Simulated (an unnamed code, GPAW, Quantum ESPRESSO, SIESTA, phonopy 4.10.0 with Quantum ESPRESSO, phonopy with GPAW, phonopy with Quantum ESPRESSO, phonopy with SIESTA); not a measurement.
**MgB2 (P6/mmm): phonons from several programs**

Wanted: supercells of MgB2 (P6/mmm) of one size, with several sources of forces.

Program: Quantum ESPRESSO 7.5. Level of theory: DFT PBE, plane waves, GBRV ultrasoft pseudopotentials (first level). Results are calculated unless marked as measured.

### Step 1. The structure

The structure is hexagonal, space group P6/mmm (No. 191). The conventional cell has a = 3.085 Å, b = 3.085 Å, c = 3.523 Å, α = 90.00°, β = 90.00°, γ = 120.00°. Nearest to Mg lie 12 B at 2.51 Å. Nearest to B lie 3 B at 1.78 Å and 6 Mg at 2.51 Å. Farther neighbours are not listed.

Structure file:

```cif
data_structure
_symmetry_space_group_name_H-M 'P 1'
_symmetry_Int_Tables_number 1
_cell_length_a 3.0850
_cell_length_b 3.0850
_cell_length_c 3.5230
_cell_angle_alpha 90.000
_cell_angle_beta 90.000
_cell_angle_gamma 120.000
_cell_volume 29.04
loop_
_atom_site_label
_atom_site_type_symbol
_atom_site_fract_x
_atom_site_fract_y
_atom_site_fract_z
_atom_site_occupancy
Mg1 Mg 0.00000 0.00000 0.00000 1
B2 B 0.33333 0.66667 0.50000 1
B3 B 0.66667 0.33333 0.50000 1
```

### Step 2. A probe with smearing

A cheap run with smearing and empty bands tells whether the crystal has a gap, which sets the smearing width and the k meshes later on.

This step: DFT PBE, scalar-relativistic, plane waves, PAW; PAW set soft_1 (unnamed code).

The input, input.yaml:

```yaml
crystal:
  lattice:
    - [3.085, 0.0, 0.0]
    - [-1.5425, 2.67168837, 0.0]
    - [0.0, 0.0, 3.523]
  atoms:
    - { symbol: Mg, position: [0.0, 0.0, 0.0] }
    - { symbol: B, position: [0.33333333, 0.66666667, 0.5] }
    - { symbol: B, position: [0.66666667, 0.33333333, 0.5] }
kpoints:
  mp_grid: { grid: [6, 6, 6] }
hamiltonian:
  xc: pbe
  pseudopotentials: { kind: paw, paw: { folder: soft_1 } }
scf:
  occupations: { method: gaussian, width: 0.1 }
output:
  forces: true
  stress: true
  eigenvalues: true
```

On the command line:

```
dft run input.yaml --threads 4 --pin off --max-ram 17408MiB --backend cpu --events-out ev --progress --plain --runs-dir out
```

Numbers of over 12 decimals in the logs are rounded to 6 here.

Log:

```text
Engine: dft, aarch64-unknown-linux-gnu
Pseudopotentials: kind: paw
Pseudopotential: Mg, paw, valence charge 10, recommended cutoff 420 eV (normal), soft_1/Mg.paw
Pseudopotential: B, paw, valence charge 3, recommended cutoff 420 eV (normal), soft_1/B.paw
Functional definition: PBE
  parameter kappa = 0.804
  parameter beta = 0.066725
  exchange = pbe_x(kappa = kappa, mu = beta*pi^2/3)
  correlation = pbe_c(beta = beta)
Crystal: 3 atoms, lattice volume = 29.037 Å³
Basis set: ecut = 420 eV, 563 PW (Γ), exchange–correlation on 48×48×48 points (8 copies of the dense FFT grid, shifted against one another)
Bands: 12, of which v1, the nominal top of the filled ones, is band 8 counted from 1 (7 counted from 0)
Symmetry: 24 space group operations
Space group: P6/mmm (ITA 191), of the structure as read, at distance tolerance 3.1e-5 Å
k-points: 28 of 216
Non-local potential: Mg, projectors of the file, l = 0: 3, l = 1: 2, l = 2: 1
[...]
E_ewald      = -1004.861038
  E_smearing   = -0.003275  (= −TS)
  E_closure    = 0.000000  (closes the sum)
  Σ components = -2236.031083   (vs F -2236.031083, Δ=0.00e0)
--- Forces (eV/Å), atoms counted from 1 ---
  atom   1  Mg    -0.00000000    -0.00000000     0.00000000
  atom   2  B     -0.00000000     0.00000000     0.00000000
  atom   3  B     -0.00000000    -0.00000000     0.00000000
  max |Σ_I F_I| component: 7.40e-17 eV/Å
--- Stress (GPa, compression-positive) ---
       -0.649633       0.000000       0.000000
        0.000000      -0.649633       0.000000
        0.000000       0.000000      -1.543484
  P = ⅓ Tr σ = -0.9476 GPa (-9.476 kbar)
--- Band table (eV; the first three rows and the last of 28) ---
  k-point 0: bands = [... 4 lower, -3.2106, 6.2653, 9.5735, 9.5735, 10.8345, 15.5062, 15.5063, 17.2516]
  k-point 1: bands = [... 4 lower, -2.9732, 4.7606, 9.6616, 9.6616, 12.8982, 15.5843, 15.5843, 17.2194]
  k-point 2: bands = [... 4 lower, -2.3608, 2.7230, 9.8490, 9.8490, 15.7528, 15.7528, 16.5583, 17.1538]
  k-point 27: bands = [... 4 lower, 2.8422, 2.8422, 4.0519, 7.1831, 7.1831, 12.7367, 20.8409, 21.0832]
[key lines of the parts left out:]
SCF converged after 7 iterations
Free energy (F): -2236.031083 eV
Fermi energy:    9.272173 eV
```

It took 0.36 s on 4 threads of Arm Neoverse V1, shared host; peak memory 0.25 GiB; 0.98 s of CPU time.

Worked out from the results:

```yaml
pressure: -0.9476 GPa
volume_per_atom: 9.679 Å³
gap_on_the_k_mesh: 0 eV
```

No gap opens on this mesh, so smearing is kept; the start stands at -0.95 GPa.

### Step 3. Relaxing the cell, Quantum ESPRESSO PBE

A level has its own equilibrium cell, which is sought here; levels that aren't relaxed below take the first one's cell. Plane waves with GBRV ultrasoft potentials: the basis doesn't move with the atoms and converges with the cutoff.

This step: DFT PBE, plane waves, GBRV ultrasoft pseudopotentials (Quantum ESPRESSO 7.5).

The input, relax.py:

```python
import os
import numpy as np
from ase.io import read, write
from ase.calculators.espresso import Espresso, EspressoProfile
from ase.constraints import FixSymmetry
from ase.optimize import BFGS
from ase.filters import FrechetCellFilter

def calculator(label):
    return Espresso(profile=EspressoProfile(command='mpirun -n 4 pw.x -nk 4', pseudo_dir=os.path.abspath('pseudo')), directory=label,
                    pseudopotentials={'Mg': 'Mg.upf', 'B': 'B.upf'}, kpts=(16, 16, 12),
                    input_data=dict(ecutwfc=61.0, ecutrho=366.0, occupations='smearing', smearing='fd', degauss=0.00735, conv_thr=1e-10,
                                    mixing_beta=0.7, electron_maxstep=200, tprnfor=True, tstress=True))

atoms = read('POSCAR')
atoms.set_constraint(FixSymmetry(atoms, symprec=1e-3))
atoms.calc = calculator('relax')
opt = BFGS(FrechetCellFilter(atoms), trajectory='relax.traj')
if not opt.run(fmax=0.002, steps=80):
    raise RuntimeError('relaxation not converged')
print('cell', atoms.cell.cellpar().round(4), 'volume per atom', round(atoms.get_volume() / len(atoms), 4))
```

The input, POSCAR:

```
Mg B 
 1.0000000000000000
     3.0850000000000000    0.0000000000000000    0.0000000000000000
    -1.5425000000000000    2.6716883700000000    0.0000000000000000
     0.0000000000000000    0.0000000000000000    3.5230000000000001
 Mg  B  
   1   2
Direct
  0.0000000000000000  0.0000000000000000  0.0000000000000000
  0.3333333300000000  0.6666666700000000  0.5000000000000000
  0.6666666700000000  0.3333333300000000  0.5000000000000000
```

On the command line:

```
python relax.py
```

Log:

```text
[clock times left out]
Step          Energy          fmax
BFGS:    0    -1879.497831        0.108224
BFGS:    1    -1879.498128        0.093272
BFGS:    2    -1879.498917        0.007009
BFGS:    3    -1879.498918        0.006384
BFGS:    4    -1879.498927        0.001896
cell [  3.0737   3.0737   3.5224  90.      90.     120.    ] volume per atom 9.6067
```

Relaxation path:

| step | energy less that of the first step (eV) | volume (Å³) |
| --- | --- | --- |
| 1 | 0.0000 | 29.04 |
| 2 | -0.0003 | 29.01 |
| 3 | -0.0011 | 28.81 |
| 4 | -0.0011 | 28.81 |
| 5 | -0.0011 | 28.82 |

| conventional cell, symmetrised | before | after | change |
| --- | --- | --- | --- |
| a (Å) | 3.085 | 3.074 | -0.4 % |
| b (Å) | 3.085 | 3.074 | -0.4 % |
| c (Å) | 3.523 | 3.522 | -0.0 % |
| volume (Å³/atom) | 9.68 | 9.61 | -0.7 % |

Final coordinates:

```
CELL_PARAMETERS angstrom
3.07371 0.00000 0.00000
-1.53686 2.66191 0.00000
0.00000 0.00000 3.52240
ATOMIC_POSITIONS crystal
Mg 0.00000 0.00000 0.00000
B 0.33333 0.66667 0.50000
B 0.66667 0.33333 0.50000
```

Worked out from the results:

* volume per atom: 9.607 Å³

The cutoff is raised for this step, since the stress converges more slowly than the forces and a low one would shrink the cell.

### Step 4. Forces on displaced supercells, Quantum ESPRESSO PBE (own cell)

Moving one atom of a 2×2×2 supercell by 0.02 Å and reading all forces gives a row of force constants; symmetry keeps the number of cells small.

The input, forces.py:

```python
import os
import numpy as np
from ase.io import read, write
from ase.calculators.espresso import Espresso, EspressoProfile
from glob import glob

def calculator(label):
    return Espresso(profile=EspressoProfile(command='mpirun -n 4 pw.x -nk 4', pseudo_dir=os.path.abspath('pseudo')), directory=label,
                    pseudopotentials={'Mg': 'Mg.upf', 'B': 'B.upf'}, kpts=(7, 7, 5),
                    input_data=dict(ecutwfc=45.0, ecutrho=270.0, occupations='smearing', smearing='fd', degauss=0.00735, conv_thr=1e-10,
                                    mixing_beta=0.7, electron_maxstep=200, tprnfor=True, tstress=False))

forces = []
for name in sorted(glob('POSCAR-*')):
    atoms = read(name, format='vasp')
    atoms.calc = calculator(name.replace('POSCAR', 'disp'))
    forces.append(atoms.get_forces())
    print(name, 'energy', round(atoms.get_potential_energy(), 6), 'eV  largest force', round(float(abs(forces[-1]).max()), 5), 'eV/A', flush=True)
np.save('forces.npy', np.array(forces))
```

The input, POSCAR:

```
Mg B 
 1.0000000000000000
     3.0737129757844994    0.0000000000000000    0.0000000000000000
    -1.5368564878922497    2.6619135209712401    0.0000000000000000
     0.0000000000000000    0.0000000000000000    3.5223973000000002
 Mg  B  
   1   2
Direct
  0.0000000000000000  0.0000000000000000  0.0000000000000000
  0.3333333333333333  0.6666666666666666  0.4999999999999999
  0.6666666666666666  0.3333333333333333  0.4999999999999999
```

The input, displace.py:

```python
import phonopy
from phonopy.interface.calculator import read_crystal_structure, write_supercells_with_displacements

cell, info = read_crystal_structure('POSCAR', interface_mode='vasp')
ph = phonopy.Phonopy(cell, supercell_matrix=[2, 2, 2], primitive_matrix='P')
ph.generate_displacements(distance=0.02)
write_supercells_with_displacements('vasp', ph.supercell, ph.supercells_with_displacements)
ph.save('phonopy_disp.yaml')
print(len(ph.supercells_with_displacements), 'displaced supercells of', len(ph.supercell), 'atoms')
```

On the command line:

```
python displace.py
python forces.py
```

Log:

```text
POSCAR-001 energy -15035.902538 eV  largest force 0.10768 eV/A
POSCAR-002 energy -15035.90156 eV  largest force 0.20175 eV/A
```

The largest force components lie between 0.11 and 0.20 eV/Å. The forces are taken at 45 Ry, well under the cutoff of the relaxation, so they carry a larger basis error.

### Step 5. Force constants by phonopy, Quantum ESPRESSO PBE (own cell)

Forces over shifts give the constants, symmetry fills in the rest, and the drift of the forces is removed so that the acoustic modes vanish at Γ. Only wavevectors that fit the supercell are exact.

The input, phonons.py:

```python
import numpy as np
import phonopy

ph = phonopy.load('phonopy_disp.yaml', produce_fc=False, is_nac=False)
f = np.load('forces.npy')
ph.forces = f - f.mean(axis=1, keepdims=True)
ph.produce_force_constants()
ph.symmetrize_force_constants()
ph.run_mesh([2, 2, 2], is_gamma_center=True)
for q, w, x in zip(ph.mesh.qpoints, ph.mesh.weights, ph.mesh.frequencies):
    print('q', np.round(q, 4), 'weight', w, 'THz', np.round(x, 3))
ph.run_mesh([15, 15, 15], is_gamma_center=True)
ph.run_thermal_properties(temperatures=[100, 300], cutoff_frequency=0.05)
for t, F, S, C in zip(*ph.thermal_properties.thermal_properties):
    print(f'T {t:.0f} K  F {F:.3f} kJ/mol  S {S:.3f} J/K/mol  Cv {C:.3f} J/K/mol')
```

On the command line:

```
python phonons.py
```

Log:

```text
q [0. 0. 0.] weight 1 THz [-0.     0.     0.     9.973  9.973 11.972 16.331 16.331 20.628]
q [-0.5  0.   0. ] weight 3 THz [ 7.581  7.851  9.956 12.716 13.752 14.738 21.479 21.583 22.547]
q [ 0.   0.  -0.5] weight 1 THz [ 6.747  6.747  6.848  6.848  9.265 11.494 15.72  15.72  18.972]
q [-0.5  0.  -0.5] weight 3 THz [ 7.71   8.091  9.227 13.819 14.52  15.593 21.958 22.391 22.577]
T 100 K  F 25.055 kJ/mol  S 3.775 J/K/mol  Cv 10.954 J/K/mol
T 300 K  F 21.234 kJ/mol  S 35.917 J/K/mol  Cv 49.763 J/K/mol
```

Worked out from the results:

| Quantity | Value |
| --- | --- |
| share of modes beyond 3i cm⁻¹ on the dense interpolated mesh | 0 |
| lowest frequency on the path | 0 cm⁻¹ |
| highest optical zone-centre mode (no LO-TO term) | 688.1 cm⁻¹ |
| lowest optical zone-centre mode | 332.7 cm⁻¹ |
| lowest mode on the q mesh (acoustic ones at the zone centre apart) | 225.1 cm⁻¹ |

No LO-TO term; unit eigenvectors of the mass-weighted matrix. The modes at Γ (shares of kinetic energy by element, %):

| mode | frequency (cm⁻¹) | Mg % | B % |
| --- | --- | --- | --- |
| 1 | 0.0 | 53 | 47 |
| 2 | 0.0 | 53 | 47 |
| 3 | 0.0 | 53 | 47 |
| 4 | 332.7 | 47 | 53 |
| 5 | 332.7 | 47 | 53 |
| 6 | 399.3 | 47 | 53 |
| 7 | 544.8 | 0 | 100 |
| 8 | 544.8 | 0 | 100 |
| 9 | 688.1 | 0 | 100 |

Displacements in mode 4 (332.7 cm⁻¹), the largest set to 1:
```
Mg1  0.89  0.00  0.00
B2  -1.00  0.00  0.00
B3  -1.00  0.00  0.00
```

Displacements in mode 9 (688.1 cm⁻¹), the largest set to 1:
```
Mg1  0.00  0.00  0.00
B2   0.00  0.00 -1.00
B3   0.00  0.00  1.00
```

Frequencies (cm⁻¹) at each irreducible wavevector; negative means imaginary. Frequencies by wavevector:

| q (fractions) | star | mode 1 | mode 2 | mode 3 | mode 4 | mode 5 | mode 6 | mode 7 | mode 8 | mode 9 |
| --- | --- | --- | --- | --- | --- | --- | --- | --- | --- | --- |
| 0 0 0 | 1 | 0 | 0 | 0 | 332.7 | 332.7 | 399.3 | 544.8 | 544.8 | 688.1 |
| -0.5 0 0 | 3 | 252.9 | 261.9 | 332.1 | 424.1 | 458.7 | 491.6 | 716.5 | 719.9 | 752.1 |
| 0 0 -0.5 | 1 | 225.1 | 225.1 | 228.4 | 228.4 | 309 | 383.4 | 524.4 | 524.4 | 632.8 |
| -0.5 0 -0.5 | 3 | 257.2 | 269.9 | 307.8 | 461 | 484.3 | 520.1 | 732.5 | 746.9 | 753.1 |

Phonopy, no LO-TO term. Phonon branches along the path, in cm⁻¹:

| point | branch 1 | branch 2 | branch 3 | branch 4 | branch 5 | branch 6 | branch 7 | branch 8 | branch 9 |
| --- | --- | --- | --- | --- | --- | --- | --- | --- | --- |
| Γ | 0 | 0 | 0 | 333 | 333 | 399 | 545 | 545 | 688 |
| halfway | 185 | 208 | 277 | 384 | 392 | 512 | 612 | 638 | 680 |
| M | 253 | 262 | 332 | 424 | 459 | 492 | 716 | 720 | 752 |
| halfway | 263 | 270 | 323 | 427 | 480 | 531 | 708 | 731 | 744 |
| K | 264 | 302 | 302 | 448 | 448 | 624 | 699 | 699 | 761 |
| halfway | 206 | 229 | 289 | 391 | 432 | 538 | 590 | 665 | 700 |
| Γ | 0 | 0 | 0 | 333 | 333 | 399 | 545 | 545 | 688 |
| halfway | 119 | 119 | 205 | 304 | 304 | 398 | 535 | 535 | 661 |
| A | 225 | 225 | 228 | 228 | 309 | 383 | 524 | 524 | 633 |
| halfway | 242 | 267 | 275 | 364 | 426 | 526 | 589 | 637 | 677 |
| L | 257 | 270 | 308 | 461 | 484 | 520 | 732 | 747 | 753 |
| halfway | 269 | 271 | 304 | 486 | 514 | 534 | 722 | 735 | 773 |
| H | 268 | 293 | 293 | 498 | 498 | 624 | 709 | 709 | 793 |
| halfway | 250 | 273 | 274 | 422 | 436 | 550 | 576 | 674 | 699 |
| A | 225 | 225 | 228 | 228 | 309 | 383 | 524 | 524 | 633 |
| jump to L | 257 | 270 | 308 | 461 | 484 | 520 | 732 | 747 | 753 |
| halfway | 255 | 266 | 317 | 457 | 460 | 506 | 724 | 734 | 753 |
| M | 253 | 262 | 332 | 424 | 459 | 492 | 716 | 720 | 752 |
| jump to H | 268 | 293 | 293 | 498 | 498 | 624 | 709 | 709 | 793 |
| halfway | 266 | 297 | 297 | 474 | 474 | 624 | 704 | 704 | 777 |
| K | 264 | 302 | 302 | 448 | 448 | 624 | 699 | 699 | 761 |

The phonon branches as a text plot (rows in cm⁻¹):

```
    776 |           *                      *****            *****
    743 |     ****** ***               *****   **     ******
    710 |    ********  **             ***  ****  *      *********
    677 |** *        *  ** *****      **       *  *
    644 |  ****       *  **     ***  *          * ** *
    611 |  **       *  * **        ***       **  * **       *****
    578 | ** *     * *  * **        * *     *     *
    545 |**   *   *   ***   *****  *   **  *   ***  **
    512 |   *  *      **         **      ****** * *   ****
    479 |       **** *   *           *  ******** *    *** *****
    446 |     ***  **   *             ****      ** *  ******   **
    413 |*** ******  *** * *****    **            **      **
    380 |  ***          ***     ****  *           * **
    347 |***   **         ***        *             **      *
    314 |     *  *******     ***  ***   *****        ******   ***
    281 |   **    ***** **      **  ****************  ***   *****
    248 |     ****** ***        ** ********      ***********
    215 |  ***          ***    *  **                **
    182 |   *            *       *
    149 |  *              **  * *
    116 | **              *    *
     83 |**                * **
     50 |*                   *
     17 |                   *
         Γ      M   K       Γ     A      L   H       A|L  M|H   K
```

The phonon density of states has structure finer than the step of the table below, so its rows give means over 25 cm⁻¹, whole bins alone (the curve runs from -10 to 826 cm⁻¹). Peaks (cm⁻¹: height): B 458.2: 0.0166, 516.1: 0.0146, 616.0: 0.0138, 737.0: 0.0255; Mg 263.6: 0.0486, 305.6: 0.0232.

Phonopy on the run's constants, 21x21x17 mesh, Gaussian sigma 6.0 cm-1. Phonon density of states against wavenumber; means over each step; values in 1/cm⁻¹/cell:

| wavenumber (cm⁻¹) | B | Mg |
| --- | --- | --- |
| 25 | 1.6e-5 | 1.7e-5 |
| 50 | 8.7e-5 | 1.0e-4 |
| 75 | 1.9e-4 | 2.3e-4 |
| 100 | 3.3e-4 | 4.3e-4 |
| 125 | 5.2e-4 | 7.8e-4 |
| 150 | 7.5e-4 | 0.00130 |
| 175 | 0.00101 | 0.00223 |
| 200 | 0.00135 | 0.00434 |
| 225 | 0.00153 | 0.0104 |
| 250 | 0.00180 | 0.0315 |
| 275 | 0.00161 | 0.0314 |
| 300 | 0.00209 | 0.0203 |
| 325 | 0.00239 | 0.00832 |
| 350 | 0.00329 | 9.1e-4 |
| 375 | 0.00464 | 8.1e-4 |
| 400 | 0.0133 | 0.00284 |
| 425 | 0.0146 | 0.00132 |
| 450 | 0.0148 | 9.3e-4 |
| 475 | 0.0134 | 6.7e-4 |
| 500 | 0.0126 | 2.2e-4 |
| 525 | 0.0131 | 1.2e-4 |
| 550 | 0.0132 | 8.3e-5 |
| 575 | 0.0121 | 6.2e-5 |
| 600 | 0.0117 | 6.2e-5 |
| 625 | 0.0114 | 6.3e-5 |
| 650 | 0.0111 | 7.1e-5 |
| 675 | 0.0126 | 8.6e-5 |
| 700 | 0.0173 | 1.2e-4 |
| 725 | 0.0225 | 1.3e-4 |
| 750 | 0.0200 | 1.4e-4 |
| 775 | 0.00430 | 6.4e-5 |
| 800 | 3.8e-4 | 6.8e-6 |

The lowest mode on the 2×2×2 mesh, acoustic ones at Γ apart, lies at 225 cm⁻¹.

### Step 6. The level's own cell, GPAW PBE

A level has its own equilibrium cell, which is sought here; levels that aren't relaxed below take the first one's cell. Plane waves don't move with the atoms and converge with the cutoff; the PAW setups add fixed atomic parts.

This step: DFT PBE, scalar-relativistic, plane waves, GPAW PAW setups (GPAW 26.7.0).

The input, relax.py:

```python
import os
import numpy as np
from ase.io import read, write
from gpaw import GPAW, PW, FermiDirac
from ase.constraints import FixSymmetry
from ase.optimize import BFGS
from ase.filters import FrechetCellFilter

def calculator(label):
    return GPAW(mode=PW(850), xc='PBE', kpts={'size': (16, 16, 12), 'gamma': True}, occupations=FermiDirac(0.1),
                convergence={'forces': 1e-4, 'density': 1e-7}, maxiter=200, txt=label + '.txt')

atoms = read('POSCAR')
atoms.set_constraint(FixSymmetry(atoms, symprec=1e-3))
atoms.calc = calculator('relax')
opt = BFGS(FrechetCellFilter(atoms), trajectory='relax.traj')
if not opt.run(fmax=0.002, steps=80):
    raise RuntimeError('relaxation not converged')
print('cell', atoms.cell.cellpar().round(4), 'volume per atom', round(atoms.get_volume() / len(atoms), 4))
```

POSCAR is that of step 4.

On the command line:

```
mpirun -n 4 gpaw python relax.py
```

Log:

```text
[clock times left out]
Step          Energy          fmax
BFGS:    0      -15.442677        0.006618
BFGS:    1      -15.442678        0.006215
BFGS:    2      -15.442693        0.002403
BFGS:    3      -15.442693        0.002102
BFGS:    4      -15.442686        0.000106
cell [  3.0744   3.0744   3.5207  90.      90.     120.    ] volume per atom 9.6066
cell [  3.0744   3.0744   3.5207  90.      90.     120.    ] volume per atom 9.6066
cell [  3.0744   3.0744   3.5207  90.      90.     120.    ] volume per atom 9.6066
cell [  3.0744   3.0744   3.5207  90.      90.     120.    ] volume per atom 9.6066
```

Little changed from the start: no atom moved by 0.005 Å and no cell edge by 0.1 %.

Its volume is that of the first level within 0.05 %. The cutoff is raised for this step, since the stress converges more slowly than the forces and a low one would shrink the cell.

(Part 1 of 3 ends here.)

[Host names and launcher messages were left out of these logs when they were recorded.]

[Logs are printed without paths, hosts, clocks, repeated set-up lines and the standing remarks that a program may print on its own settings, such as how far it seeks lower states.]

[Hosts, paths, dates, database ids (printed as entryN), source tags and the programs' standing remarks are cut or masked in the printed files.]
